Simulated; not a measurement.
# HfCl (model structure) sheet: optical absorption

Wanted: the polarisability per area and the absorbance of a HfCl (model structure) sheet. The structure is a model built here, which may or may not match a known phase.

Calculated with an electronic-structure code; DFT, PBE, plane-wave PAW, default files, scalar-relativistic, independent-particle optical response without local fields.

**1. Set-up**

The cell holds 4 atoms: 2 Hf and 2 Cl. Its edges and angles: a = 3.410 Å, b = 3.410 Å, c = 37.578 Å, α = 90.0°, β = 90.0°, γ = 60.0°. All Zr replaced by Hf in a single layer of ZrCl. Vacuum lies along c. The height across the vacuum is the one that the program set for its solve, not the one typed.

**2. Relaxation**

Spectra hang on bond lengths, so the cell is first brought to its minimum.

This step: DFT, PBE, plane-wave PAW, default files, scalar-relativistic, relaxation.

Input file input.yaml:

```yaml
crystal:
  lattice:
    - [3.41, 0.0, 0.0]
    - [1.705, 2.95314663, 0.0]
    - [0.0, 0.0, 22.888944]
  atoms:
    - { symbol: Hf, position: [0.33333333, 0.33333333, 0.54550307] }
    - { symbol: Hf, position: [0.66666667, 0.66666667, 0.45449693] }
    - { symbol: Cl, position: [0.0, 0.0, 0.34951372] }
    - { symbol: Cl, position: [0.0, 0.0, 0.65048628] }
  periodic: [true, true, false]
kpoints:
  mp_grid: { grid: [9, 9, 1] }
scf:
  occupations: { method: fermi_dirac, width: 0.05 }
hamiltonian:
  xc: pbe
  pseudopotentials: { kind: paw }
output:
  forces: true
  stress: true
relax:
  f_tol: 0.02
  max_steps: 50
  cell: {}
```

The run is started by

```console
> dft run input.yaml --threads 4 --pin off --max-ram 8192MiB --backend cpu --events-out ev --progress --plain --runs-dir out
```

Numbers of over 12 decimals in the logs are rounded to 6 here.

Output:

```text
Warning: crystal.periodic: the lattice vector that does not repeat stood 0.000° off the slab's normal, 22.889 Å along it as the deck builds it. The run solves the slab on a vector along the normal, 37.578 Å long, with every atom where it was (on the deck's vector they left 16.00 Å outside them, and the widest stretch free of ions among them is 2.40 Å). A fractional position that the run reports is one of the run's ce [...]
crystal.periodic: the lattice vector that does not repeat stood 0.000° off the slab's normal, 22.889 Å along it as the deck builds it. The run solves the slab on a vector along the normal, 37.578 Å long, with every atom where it was (on the deck's vector they left 16.00 Å outside them, and the widest stretch free of ions among them is 2.40 Å). A fractional position that the run reports is one of the run's cell, which [...]
Engine: dft, x86_64-unknown-linux-gnu
Pseudopotentials: kind: paw
Pseudopotential: Hf, paw, valence charge 26, recommended cutoff 420 eV (normal), Hf.paw
Pseudopotential: Cl, paw, valence charge 7, recommended cutoff 420 eV (normal), Cl.paw
Functional definition: PBE
  parameter kappa = 0.804
  parameter beta = 0.066725
  exchange = pbe_x(kappa = kappa, mu = beta*pi^2/3)
  correlation = pbe_c(beta = beta)
Crystal: 4 atoms, lattice volume = 378.418 Å³
Basis set: ecut = 420 eV, 7397 PW (Γ), exchange–correlation on 48×48×512 points (8 copies of the dense FFT grid, shifted against one another)
Bands: 40, of which v1, the nominal top of the filled ones, is band 33 counted from 1 (32 counted from 0)
Symmetry: 12 space group operations
Space group: P-3m1 (ITA 164), of the structure as read, at distance tolerance 7.2e-5 Å
k-points: 12 of 81
Non-local potential: Hf, projectors of the file, l = 0: 3, l = 1: 2, l = 2: 2, l = 3: 3
Non-local potential: Cl, projectors of the file, l = 0: 2, l = 1: 2, l = 2: 2
PAW form: soft (Blöchl's): semilocal exchange-correlation on the pseudo side does not see the compensation charge
PAW one-centre angular grid: Hf, 590 points (default); XC on 64 Gauss nodes
PAW one-centre angular grid: Cl, 110 points (default); XC on 64 Gauss nodes
Initial density: superposition of atomic densities (neutral atoms: chi_scale 0, normalization atom), corrected by the library's trained network
Initial wavefunctions: pseudopotential atomic-orbital guess
Functional: x = pbe(κ = 0.804, μ = 0.219515), c = pbe(β = 0.066725)
SCF iter   1: F=—  HF=-33604.240979 eV  |F-HF|=—  |Δ(HF+E_count)|=         —  Δρ=3.94e-3  dr2=3.07e-1  ethr=1.77e-3  ⟨swp⟩=13.9  Hψ=2874  notcnv=0
preconditioner: auto → LDOS  [insulator: Δε(μ)=0.216 eV  Ē_g=11.512 eV  σ=0.050 eV  W_gap=0.76  n_scr=24 (ndim 8)  ℏωp=13.5 eV  f_vac=0.733  D(μ)=0.73/eV (n_scr^D=6)  ε∞_Penn≈2.4  β→1.0]
SCF iter   2: F=—  HF=-33604.336356 eV  |F-HF|=—  |Δ(HF+E_count)|=   9.54e-2  Δρ=6.04e-3  dr2=9.14e-1  ethr=4.65e-4  ⟨swp⟩=4.4  Hψ=1035  notcnv=0  defer=7  recentre
SCF iter   3: F=—  HF=-33604.212094 eV  |F-HF|=—  |Δ(HF+E_count)|=   1.24e-1  Δρ=1.33e-3  dr2=2.51e-2  ethr=4.65e-4  ⟨swp⟩=3.8  Hψ=871  notcnv=0  defer=9
SCF iter   4: F=—  HF=-33604.211221 eV  |F-HF|=—  |Δ(HF+E_count)|=   8.73e-4  Δρ=2.88e-4  dr2=5.09e-4  ethr=3.81e-5  ⟨swp⟩=3.1  Hψ=822  notcnv=0  defer=9
SCF iter   5: F=—  HF=-33604.211450 eV  |F-HF|=—  |Δ(HF+E_count)|=   2.29e-4  Δρ=1.24e-4  dr2=7.06e-5  ethr=7.72e-7  ⟨swp⟩=3.2  Hψ=1154  notcnv=0  defer=9
SCF iter   6: F=—  HF=-33604.211483 eV  |F-HF|=—  |Δ(HF+E_count)|=   3.33e-5  Δρ=3.35e-5  dr2=2.81e-6  ethr=1.07e-7  ⟨swp⟩=3.5  Hψ=1092  notcnv=0  defer=9
SCF iter   7: F=—  HF=-33604.211488 eV  |F-HF|=—  |Δ(HF+E_count)|=   4.76e-6  Δρ=1.17e-5  dr2=1.04e-6  ethr=4.26e-9  ⟨swp⟩=3.3  Hψ=1139  notcnv=0  defer=9
SCF iter   8: F=-33604.211488 eV  HF=-33604.211488 eV  |F-HF|=1.25e-7  |Δ(HF+E_count)|=   2.55e-7  Δρ=3.63e-6  dr2=9.13e-8  ethr=1.52e-10  ⟨swp⟩=6.1  Hψ=2968  notcnv=0
SCF 1 converged in 8 iterations: F = -33604.211488 eV  dr2 = 9.13e-8
  greatest PAW one-centre occupation: 0.998 electrons in one spin orbital (limit 2), on the Hf atom at site 1 (counted from 0), in its partial waves of l = 0
relax step   1: F+E_penalty+E_count = -33604.21148836 eV  Δ(F+E_penalty+E_count) = +0.000e0 eV  max|allowed force component| = 5.153e0 eV/Å  Δτ_max = 0.0000 Å  P = -1.661 N/m  Ω = 378.418 Å³  fix = [c, alpha, beta]  reactions: c -0.000 N/m  (8 SCF iters, dr2 threshold 1.00e-7 eV, accepted)
Crystal: 4 atoms, lattice volume = 377.799 Å³
Basis set: ecut = 420 eV, 7373 PW (Γ), exchange–correlation on 48×48×512 points (8 copies of the dense FFT grid, shifted against one another)
Initial density: handed on by an earlier stage of this run
Initial wavefunctions: those handed on with the density
iter 1 solved again at ethr=1.59e-3 eV; its pass at ethr=3.10e-3 eV (dr2=1.05e0 eV) is discarded
SCF iter   1: F=—  HF=-33606.029113 eV  |F-HF|=—  |Δ(HF+E_count)|=         —  Δρ=8.31e-3  dr2=1.11e0  ethr=1.59e-3  ⟨swp⟩=2.0  Hψ=2991  notcnv=0
preconditioner: auto → LDOS  [insulator: Δε(μ)=0.144 eV  Ē_g=11.925 eV  σ=0.050 eV  W_gap=0.61  n_scr=24 (ndim 8)  ℏωp=13.5 eV  f_vac=0.740  D(μ)=1.15/eV (n_scr^D=8)  ε∞_Penn≈2.3  β→1.0]
SCF iter   2: F=—  HF=-33606.610799 eV  |F-HF|=—  |Δ(HF+E_count)|=   5.82e-1  Δρ=1.35e-2  dr2=3.95e0  ethr=1.59e-3  ⟨swp⟩=5.9  Hψ=1602  notcnv=0  defer=4  recentre
SCF iter   3: F=—  HF=-33605.850924 eV  |F-HF|=—  |Δ(HF+E_count)|=   7.60e-1  Δρ=2.53e-3  dr2=4.04e-2  ethr=1.59e-3  ⟨swp⟩=5.7  Hψ=1119  notcnv=0  defer=2
SCF iter   4: F=—  HF=-33605.845170 eV  |F-HF|=—  |Δ(HF+E_count)|=   5.75e-3  Δρ=7.23e-4  dr2=3.11e-3  ethr=6.11e-5  ⟨swp⟩=3.4  Hψ=1139  notcnv=0  defer=4
SCF iter   5: F=—  HF=-33605.844842 eV  |F-HF|=—  |Δ(HF+E_count)|=   3.28e-4  Δρ=2.23e-4  dr2=3.10e-4  ethr=4.72e-6  ⟨swp⟩=3.0  Hψ=993  notcnv=0  defer=4
SCF iter   6: F=—  HF=-33605.844944 eV  |F-HF|=—  |Δ(HF+E_count)|=   1.01e-4  Δρ=5.54e-5  dr2=1.96e-5  ethr=4.69e-7  ⟨swp⟩=3.2  Hψ=828  notcnv=0  defer=4
SCF iter   7: F=—  HF=-33605.844954 eV  |F-HF|=—  |Δ(HF+E_count)|=   1.01e-5  Δρ=1.27e-5  dr2=6.23e-7  ethr=2.96e-8  ⟨swp⟩=3.2  Hψ=998  notcnv=0  defer=4
SCF iter   8: F=-33605.844955 eV  HF=-33605.844955 eV  |F-HF|=2.70e-8  |Δ(HF+E_count)|=   7.33e-7  Δρ=3.76e-6  dr2=4.41e-8  ethr=6.06e-10  ⟨swp⟩=6.9  Hψ=2368  notcnv=0
SCF 2 converged in 8 iterations: F = -33605.844955 eV  dr2 = 4.41e-8
[...]
SCF iter   4: F=—  HF=-33606.467957 eV  |F-HF|=—  |Δ(HF+E_count)|=   1.59e-3  Δρ=2.97e-4  dr2=4.48e-4  ethr=9.44e-6  ⟨swp⟩=3.6  Hψ=1272  notcnv=0  defer=6
SCF iter   5: F=—  HF=-33606.467880 eV  |F-HF|=—  |Δ(HF+E_count)|=   7.67e-5  Δρ=9.42e-5  dr2=3.03e-5  ethr=6.78e-7  ⟨swp⟩=3.2  Hψ=980  notcnv=0  defer=6
SCF iter   6: F=—  HF=-33606.467895 eV  |F-HF|=—  |Δ(HF+E_count)|=   1.55e-5  Δρ=3.17e-5  dr2=2.80e-6  ethr=4.59e-8  ⟨swp⟩=3.7  Hψ=1156  notcnv=0  defer=6
SCF iter   7: F=—  HF=-33606.467899 eV  |F-HF|=—  |Δ(HF+E_count)|=   3.44e-6  Δρ=1.20e-5  dr2=4.94e-7  ethr=6.06e-10  ⟨swp⟩=7.3  Hψ=2639  notcnv=0
SCF iter   8: F=-33606.467899 eV  HF=-33606.467899 eV  |F-HF|=9.81e-8  |Δ(HF+E_count)|=   2.06e-7  Δρ=3.07e-6  dr2=2.22e-8  ethr=6.06e-10  ⟨swp⟩=5.1  Hψ=1883  notcnv=0
SCF 3 converged in 8 iterations: F = -33606.467899 eV  dr2 = 2.22e-8
relax step   3: F+E_penalty+E_count = -33606.46789903 eV  Δ(F+E_penalty+E_count) = -6.229e-1 eV  max|allowed force component| = 9.561e-1 eV/Å  Δτ_max = 0.1963 Å  P = -3.314 N/m  Ω = 374.369 Å³  energy of the carried Pulay correction = +1.337e-4 eV  fix = [c, alpha, beta]  reactions: c -0.000 N/m  (8 SCF iters, dr2 threshold 4.00e-7 eV, accepted)
[...]
relax step   4: F+E_penalty+E_count = -33606.67056286 eV  Δ(F+E_penalty+E_count) = -2.027e-1 eV  max|allowed force component| = 8.917e-1 eV/Å  Δτ_max = 0.1965 Å  P = +0.714 N/m  Ω = 369.433 Å³  energy of the carried Pulay correction = +2.987e-4 eV  fix = [c, alpha, beta]  reactions: c +0.000 N/m  (8 SCF iters, dr2 threshold 4.00e-7 eV, accepted)
[...]
relax step   5: F+E_penalty+E_count = -33606.72118190 eV  Δ(F+E_penalty+E_count) = -5.062e-2 eV  max|allowed force component| = 8.232e-2 eV/Å  Δτ_max = 0.0512 Å  P = +0.694 N/m  Ω = 371.140 Å³  energy of the carried Pulay correction = +2.414e-4 eV  fix = [c, alpha, beta]  reactions: c +0.000 N/m  (7 SCF iters, dr2 threshold 4.00e-7 eV, accepted)
[...]
relax step   6: F+E_penalty+E_count = -33606.72338534 eV  Δ(F+E_penalty+E_count) = -2.203e-3 eV  max|allowed force component| = 3.501e-2 eV/Å  Δτ_max = 0.0099 Å  P = +0.612 N/m  Ω = 372.165 Å³  energy of the carried Pulay correction = +2.071e-4 eV  fix = [c, alpha, beta]  reactions: c +0.000 N/m  (5 SCF iters, dr2 threshold 4.00e-7 eV, accepted)
[...]
relax step   7: F+E_penalty+E_count = -33606.72505905 eV  Δ(F+E_penalty+E_count) = -1.674e-3 eV  max|allowed force component| = 2.297e-4 eV/Å  Δτ_max = 0.0091 Å  P = +0.272 N/m  Ω = 374.170 Å³  energy of the carried Pulay correction = +1.403e-4 eV  fix = [c, alpha, beta]  reactions: c +0.000 N/m  (5 SCF iters, dr2 threshold 3.28e-7 eV, accepted)
[...]
relax step   8: F+E_penalty+E_count = -33606.72531682 eV  Δ(F+E_penalty+E_count) = -2.578e-4 eV  max|allowed force component| = 1.349e-3 eV/Å  Δτ_max = 0.0032 Å  P = -0.009 N/m  Ω = 375.540 Å³  energy of the carried Pulay correction = +9.491e-5 eV  fix = [c, alpha, beta]  reactions: c -0.000 N/m  (5 SCF iters, dr2 threshold 6.47e-8 eV, accepted)
Initial wavefunctions: pseudopotential atomic-orbital guess (no wavefunctions were taken with the density)
iter 1 solved again at ethr=2.74e-7 eV; its pass at ethr=3.10e-3 eV (dr2=1.81e-4 eV) is discarded
SCF iter   1: F=—  HF=-33606.725202 eV  |F-HF|=—  |Δ(HF+E_count)|=         —  Δρ=4.06e-6  dr2=2.01e-8  ethr=2.74e-7  ⟨swp⟩=6.0  Hψ=4961  notcnv=0
eigensolver tolerance schedule: the retry pair's looser diagonalisation over-reported the residual by 8985.08 of it (diagonalisation noise at 3.83 of the residual, at the tolerance the schedule requests for it); recorded, not acted on — ethr = c·dr2/N_el stays at c = 1.0e-1
preconditioner: auto → LDOS  [insulator: Δε(μ)=0.265 eV  Ē_g=12.630 eV  σ=0.050 eV  W_gap=0.80  n_scr=24 (ndim 8)  ℏωp=13.5 eV  f_vac=0.762  D(μ)=0.52/eV (n_scr^D=6)  ε∞_Penn≈2.2  β→1.0]
SCF iter   2: F=—  HF=-33606.725219 eV  |F-HF|=—  |Δ(HF+E_count)|=   1.63e-5  Δρ=4.50e-6  dr2=9.63e-8  ethr=3.04e-11  ⟨swp⟩=6.2  Hψ=2092  notcnv=0
SCF iter   3: F=—  HF=-33606.725218 eV  |F-HF|=—  |Δ(HF+E_count)|=   1.06e-7  Δρ=1.04e-6  dr2=5.30e-9  ethr=3.04e-11  ⟨swp⟩=3.6  Hψ=1245  notcnv=0
SCF iter   4: F=—  HF=-33606.725218 eV  |F-HF|=—  |Δ(HF+E_count)|=  2.11e-10  Δρ=3.24e-7  dr2=7.46e-10  ethr=8.02e-12  ⟨swp⟩=3.0  Hψ=1070  notcnv=0
SCF iter   5: F=—  HF=-33606.725218 eV  |F-HF|=—  |Δ(HF+E_count)|=   1.13e-9  Δρ=1.70e-7  dr2=3.39e-10  ethr=1.13e-12  ⟨swp⟩=3.2  Hψ=1064  notcnv=0
SCF iter   6: F=—  HF=-33606.725218 eV  |F-HF|=—  |Δ(HF+E_count)|=  9.46e-11  Δρ=8.80e-8  dr2=8.22e-11  ethr=1.00e-12  ⟨swp⟩=1.8  Hψ=682  notcnv=0
SCF iter   7: F=—  HF=-33606.725218 eV  |F-HF|=—  |Δ(HF+E_count)|=  2.11e-10  Δρ=3.85e-8  dr2=1.44e-11  ethr=1.00e-12  ⟨swp⟩=1.2  Hψ=515  notcnv=0
SCF iter   8: F=-33606.725218 eV  HF=-33606.725218 eV  |F-HF|=6.55e-11  |Δ(HF+E_count)|=  1.09e-10  Δρ=2.24e-8  dr2=4.48e-12  ethr=1.00e-12  ⟨swp⟩=9.4  Hψ=3152  notcnv=0
SCF 9 converged in 8 iterations: F = -33606.725218 eV  dr2 = 4.48e-12
relax step   9: F+E_penalty+E_count = -33606.72521840 eV  Δ(F+E_penalty+E_count) = +9.843e-5 eV  max|allowed force component| = 1.335e-3 eV/Å  Δτ_max = 0.0000 Å  P = -0.009 N/m  Ω = 375.540 Å³  fix = [c, alpha, beta]  reactions: c -0.000 N/m  stress off target by 9.05e-3 N/m on what of the cell is left free  SCF on the basis re-selected at this cell (its energy is not comparable with the rows above)  (8 SCF iters)
basis re-selected at this cell: Δ(F+E_penalty+E_count) = +9.843e-5 eV, ΔP = +0.000 N/m vs the last step (what re-selecting the basis moved, of the pressure what is left beyond the Pulay correction that the steps carried, after the strain that the cell walked since its last selection, with what the two solves' SCF thresholds leave and, on support functions, any second-order correction that the steps lacked; it is no m [...]
SCF converged after 8 iterations
Free energy (F): -33606.725218 eV
Harris-Foulkes:  -33606.725218 eV  (|F-HF|=6.55e-11)
Internal energy: -33606.720589 eV  (E = F + TS)
E sigma→0 (E₀):  -33606.722903 eV
Entropy (-TS):   -0.004630 eV (-1.157 meV/atom)
Fermi energy:    -3.452945 eV
--- Per-component energies (eV) ---
  E_band       = -1374.812013
  E_kinetic    = 1167.293611
  E_local      = -303340.083136  (includes V_loc(G=0)·N_el)
  E_nonlocal   = -2432.097809
  E_hartree    = 150575.325433
  E_xc         = -813.625144
  E_vxc        = -775.598417  (∫ρ·V_xc dr)
  E_paw        = -15172.353062  (= ΣΔE_a)
  E_vpaw       = 2855.023470  (= ΣTr[D̂ρ^β])
  E_aug_tail   = 0.000178  (compensation charges beyond the density's cutoff)
  E_ewald      = 136408.819340
  E_smearing   = -0.004630  (= −TS)
  E_closure    = -0.000000  (closes the sum)
  Σ components = -33606.725218   (vs F -33606.725218, Δ=0.00e0)
--- Forces (eV/Å), atoms counted from 1 ---
  atom   1  Hf    -0.00000000     0.00000000    -0.00133469
  atom   2  Hf     0.00000000    -0.00000000     0.00133469
  atom   3  Cl    -0.00000000     0.00000000     0.00119366
  atom   4  Cl    -0.00000000    -0.00000000    -0.00119366
  max |Σ_I F_I| component: 3.01e-17 eV/Å
--- 2D stress c σ (N/m, compression-positive) ---
       -0.009046       0.000000       0.000000
        0.000000      -0.009046      -0.000000
        0.000000      -0.000000      -0.000000
  P = ½ c Tr σ = -0.0090 N/m
--- Relaxed structure (8 steps of the walk, 8 accepted, 1 SCFs on fresh bases) ---
  F+E_penalty+E_count = -33606.72521840 eV   max|allowed force component| = 1.335e-3 eV/Å   (the final SCF, on the basis selected at the relaxed cell)
  cell:  # Å, volume = 375.5401 Å³
    - [3.397009, 0.0, 0]
    - [1.698504, 2.941896, 0]
    - [0, 0, 37.577888]
  atoms:
    - { symbol: Hf, position: [0.333333, 0.333333, 0.335057] }
    - { symbol: Hf, position: [0.666667, 0.666667, 0.274050] }
    - { symbol: Cl, position: [2.0462156084621247e-17, 0, 0.227375] }
    - { symbol: Cl, position: [-2.0462156084621247e-17, 0, 0.381731] }
```

Elapsed: 16 s, on 4 threads of Intel Xeon Platinum 8559C (Emerald Rapids), shared host; peak memory 0.85 GiB; 56 s of CPU time.

With the open boundary the program solves in a cell lengthened to 37.6 Å along the normal; volumes below are of that cell.

Relaxation path:

```csv
step,energy less that of the first step (eV),largest force component (eV/Å),volume (Å³)
1,0.0000,5.1527,378.42
2,-1.6335,1.9920,377.80
3,-2.2564,0.9561,374.37
4,-2.4591,0.8917,369.43
5,-2.5097,0.0823,371.14
6,-2.5119,0.0350,372.16
7,-2.5136,0.0002,374.17
8,-2.5138,0.0013,375.54
9*,-2.5137,0.0013,375.54
```

Relaxation steps marked * repeat the geometry before them on a plane-wave basis chosen anew for their cell, so energy and pressure can jump there.

Forces are held to the 12 operations that the run works with; a distortion that breaks them can't arise in this run.

```csv
cell as run,before,after,change
a (Å),3.410,3.397,-0.4 %
b (Å),3.410,3.397,-0.4 %
```

The atoms that moved most (Å, along periodic axes as changes of fractional coordinates times the final cell, across vacuum about the mean position):

```csv
atom,dx,dy,dz,length
Cl4,0.000,0.000,-0.544,0.544
Cl3,0.000,0.000,0.544,0.544
Hf2,0.000,0.000,-0.105,0.105
Hf1,0.000,0.000,0.105,0.105
```

Final coordinates:

```cif
data_structure
_symmetry_space_group_name_H-M 'P 1'
_symmetry_Int_Tables_number 1
_cell_length_a 3.3970
_cell_length_b 3.3970
_cell_length_c 37.5779
_cell_angle_alpha 90.000
_cell_angle_beta 90.000
_cell_angle_gamma 60.000
_cell_volume 375.54
loop_
_atom_site_label
_atom_site_type_symbol
_atom_site_fract_x
_atom_site_fract_y
_atom_site_fract_z
_atom_site_occupancy
Hf1 Hf 0.33333 0.33333 0.33506 1
Hf2 Hf 0.66667 0.66667 0.27405 1
Cl3 Cl 0.00000 0.00000 0.22738 1
Cl4 Cl 0.00000 0.00000 0.38173 1
```

The relaxation ends with a largest force component of 0.0013 eV/Å.

**3. Ground state and bands**

First the ground state: is it a metal or has it a gap?

This step: DFT, PBE, plane-wave PAW, default files, scalar-relativistic, ground state.

The cell differs from the one that the last finished run ended in (c 37.578 → 20.800 Å).

Input file input.yaml:

```yaml
crystal:
  lattice:
    - [3.3970085446, 0.0, 0.0]
    - [1.6985042723, 2.9418956965, 0.0]
    - [0.0, 0.0, 20.8]
  atoms:
    - { symbol: Hf, position: [0.3333333333, 0.3333333333, 0.5551083204] }
    - { symbol: Hf, position: [0.6666666667, 0.6666666667, 0.4448916796] }
    - { symbol: Cl, position: [0.0, 0.0, 0.3605679194] }
    - { symbol: Cl, position: [0.0, 0.0, 0.6394320806] }
kpoints:
  mp_grid: { grid: [9, 9, 1] }
  band_path:
    path:
      - [0.0, 0.0, 0.0]
      - [0.0, -0.5, 0.0]
      - [0.33333333, -0.33333333, 0.0]
      - [0.0, 0.0, 0.0]
    npoints: 20
scf:
  occupations: { method: fermi_dirac, width: 0.05 }
  n_extra_bands: 8
hamiltonian:
  xc: pbe
  pseudopotentials: { kind: paw }
output:
  forces: true
  stress: true
  populations: true
  write_bands: true
```

Output:

```text
[...]
Crystal: 4 atoms, lattice volume = 207.868 Å³
Basis set: ecut = 420 eV, 4089 PW (Γ), exchange–correlation on 48×48×288 points (8 copies of the dense FFT grid, shifted against one another)
Bands: 41, of which v1, the nominal top of the filled ones, is band 33 counted from 1 (32 counted from 0)
Symmetry: 12 space group operations
[...]
k-points: 12 of 81
[...]
SCF iter   1: F=—  HF=-33606.726124 eV  |F-HF|=—  |Δ(HF+E_count)|=         —  Δρ=2.86e-3  dr2=2.33e-2  ethr=1.77e-3  ⟨swp⟩=7.2  Hψ=1943  notcnv=0
[...]
SCF iter   7: F=-33606.725220 eV  HF=-33606.725220 eV  |F-HF|=5.68e-8  |Δ(HF+E_count)|=   3.91e-8  Δρ=4.11e-6  dr2=2.59e-8  ethr=1.52e-10  ⟨swp⟩=12.6  Hψ=2669  notcnv=0
SCF 1 converged in 7 iterations: F = -33606.725220 eV  dr2 = 2.59e-8
[...]
NSCF: frozen V_eff on 61 k-points
SCF converged after 7 iterations
Free energy (F): -33606.725220 eV
[...]
Internal energy: -33606.720590 eV  (E = F + TS)
E sigma→0 (E₀):  -33606.722905 eV
Entropy (-TS):   -0.004630 eV (-1.157 meV/atom)
Fermi energy:    3.855097 eV
[...]
--- Forces (eV/Å), atoms counted from 1 ---
  atom   1  Hf     0.00000000     0.00000000    -0.00132840
  atom   2  Hf     0.00000000    -0.00000000     0.00132840
  atom   3  Cl    -0.00000000     0.00000000     0.00122710
  atom   4  Cl    -0.00000000    -0.00000000    -0.00122710
  max |Σ_I F_I| component: 1.16e-18 eV/Å
--- Stress (GPa, compression-positive) ---
       -0.004342       0.000000      -0.000000
        0.000000      -0.004342       0.000000
       -0.000000       0.000000      -0.007930
  P = ⅓ Tr σ = -0.0055 GPa (-0.055 kbar)
--- Band table (eV; the first three rows and the last of 12) ---
  k-point 0: bands = [... 29 lower, -0.9567, 0.2132, 1.6480, 4.0957, 4.0957, 4.6829, 4.7211, 4.7211, ... 4 higher]
  k-point 1: bands = [... 29 lower, -1.0255, 0.4008, 1.7345, 3.6652, 4.1910, 4.6531, 4.8472, 4.9285, ... 4 higher]
  k-point 2: bands = [... 29 lower, -1.2068, 0.6169, 1.8734, 2.9493, 4.4764, 4.5046, 5.1162, 5.5258, ... 4 higher]
  k-point 11: bands = [... 29 lower, -2.2500, 1.6477, 2.2843, 2.2843, 4.9976, 4.9976, 6.1514, 6.5294, ... 4 higher]
--- Löwdin populations: 4 sites ---
  site symbol       q [e]
     0     Hf     25.6777
     1     Hf     25.6777
     2     Cl      7.1839
     3     Cl      7.1839
  spilling = 0.004193 (of n_electrons = 66.000000)
```

Run time: 2.3 s. Hardware: 4 threads; peak memory 0.72 GiB.

Numbers from this step:

* free energy: -33606.7252 eV
* Fermi energy: 3.855 eV
* electrons: 66
* symmetry operations: 12
* gap on the path: 0 eV

There are states at the Fermi level within the smearing, so the occupations stay smeared and the carriers get a Drude term.

Electronic bands along the path, in eV, zero at the Fermi level; # counts the bands kept:

```csv
point,#6,#7,#8,#9,#10,#11,#12,#13
Γ,-4.81,-3.64,-2.21,0.24,0.24,0.83,0.87,0.87
halfway,-5.12,-3.18,-1.96,-1.05,0.58,0.70,1.39,1.85
M,-5.40,-2.61,-1.95,-1.63,0.04,1.00,3.35,3.63
halfway,-5.99,-2.39,-1.80,-1.60,0.68,0.88,2.65,2.79
K,-6.11,-2.21,-1.57,-1.57,1.14,1.14,2.30,2.67
halfway,-5.42,-3.03,-1.85,-1.28,0.69,1.15,1.18,1.39
Γ,-4.81,-3.64,-2.21,0.24,0.24,0.83,0.87,0.87
```

(Continued in part 2 of 2.)

[Logs are printed without paths, hosts, clocks, repeated set-up lines and the standing remarks that a program may print on its own settings, such as how far it seeks lower states.]

[Hosts, paths, dates, database ids (printed as entryN), source tags and the programs' standing remarks are cut or masked in the printed files.]
